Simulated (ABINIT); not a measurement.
An input for ABINIT 10.8.3 (PbI2 (P-3m1)):

```
acell 3*1.0 Angstrom
rprim 
  4.554999999978 0.000000000005 0.000000000000
  -2.277499999993 3.944745714217 0.000000000000
  0.000000000000 0.000000000000 6.977000000000
ntypat 2
znucl 82 53
natom 3
typat 1 2 2
xred 
  0.000000000000 0.000000000000 0.000000000000
  0.333333333333 0.666666666667 0.265000000000
  0.666666666667 0.333333333333 0.735000000000
pp_dirpath "pseudos"
pseudos "Pb.upf, I.upf"
ecut 34
ngkpt 3 3 2
nshiftk 1
shiftk 0 0 0
kptopt 1
chksymbreak 0
istwfk *1
occopt 1
irdwfk 1
optdriver 4
nband 270
gwcalctyp 10
ecutsigx 34
symsigma 1
nkptgw 6
kptgw 
  0.0000000000 0.0000000000 0.0000000000
  0.3333333333 0.0000000000 0.0000000000
  0.3333333333 0.3333333333 0.0000000000
  0.0000000000 0.0000000000 0.5000000000
  0.3333333333 0.0000000000 0.5000000000
  0.3333333333 0.3333333333 0.5000000000
bdgw 
  30 40
  30 40
  30 40
  30 40
  30 40
  30 40
ecuteps 4.8
irdscr 1
ppmodel 1
irdqps 1
indata_prefix "in"
outdata_prefix "out"
tmpdata_prefix "tmp"
```

```sh
OMP_NUM_THREADS=1 mpirun -n 4 abinit run.abi > log
```

Question: Estimate wall time and host memory on 4 MPI ranks of Arm Neoverse V1, shared host.

It took 6.1 min; on shared hardware allow 3 min to 12 min. Peak host memory was 2.0 GiB.

[Paths, hosts, dates, memory and timing lines, banners, echoed tables and standing remarks are left out of the program output.]

[Logs are printed without paths, hosts, clocks, repeated set-up lines and the standing remarks that a program may print on its own settings, such as how far it seeks lower states.]

[Runs of the session that timed out or met a known fault of the program may be left out.]

[Hosts, paths, dates, database ids (printed as entryN), source tags and the programs' standing remarks are cut or masked in the printed files.]

[G0W0 gaps are taken among the corrected bands and points alone; a level outside them can change the order at an edge.]

[Where the unnamed code stands beside ABINIT at settings called matched, ABINIT's density can come from a denser mesh and the files from another edition; pairs whose starting gaps differed by over 0.03 eV were left out, so agreement reads better than it is.]
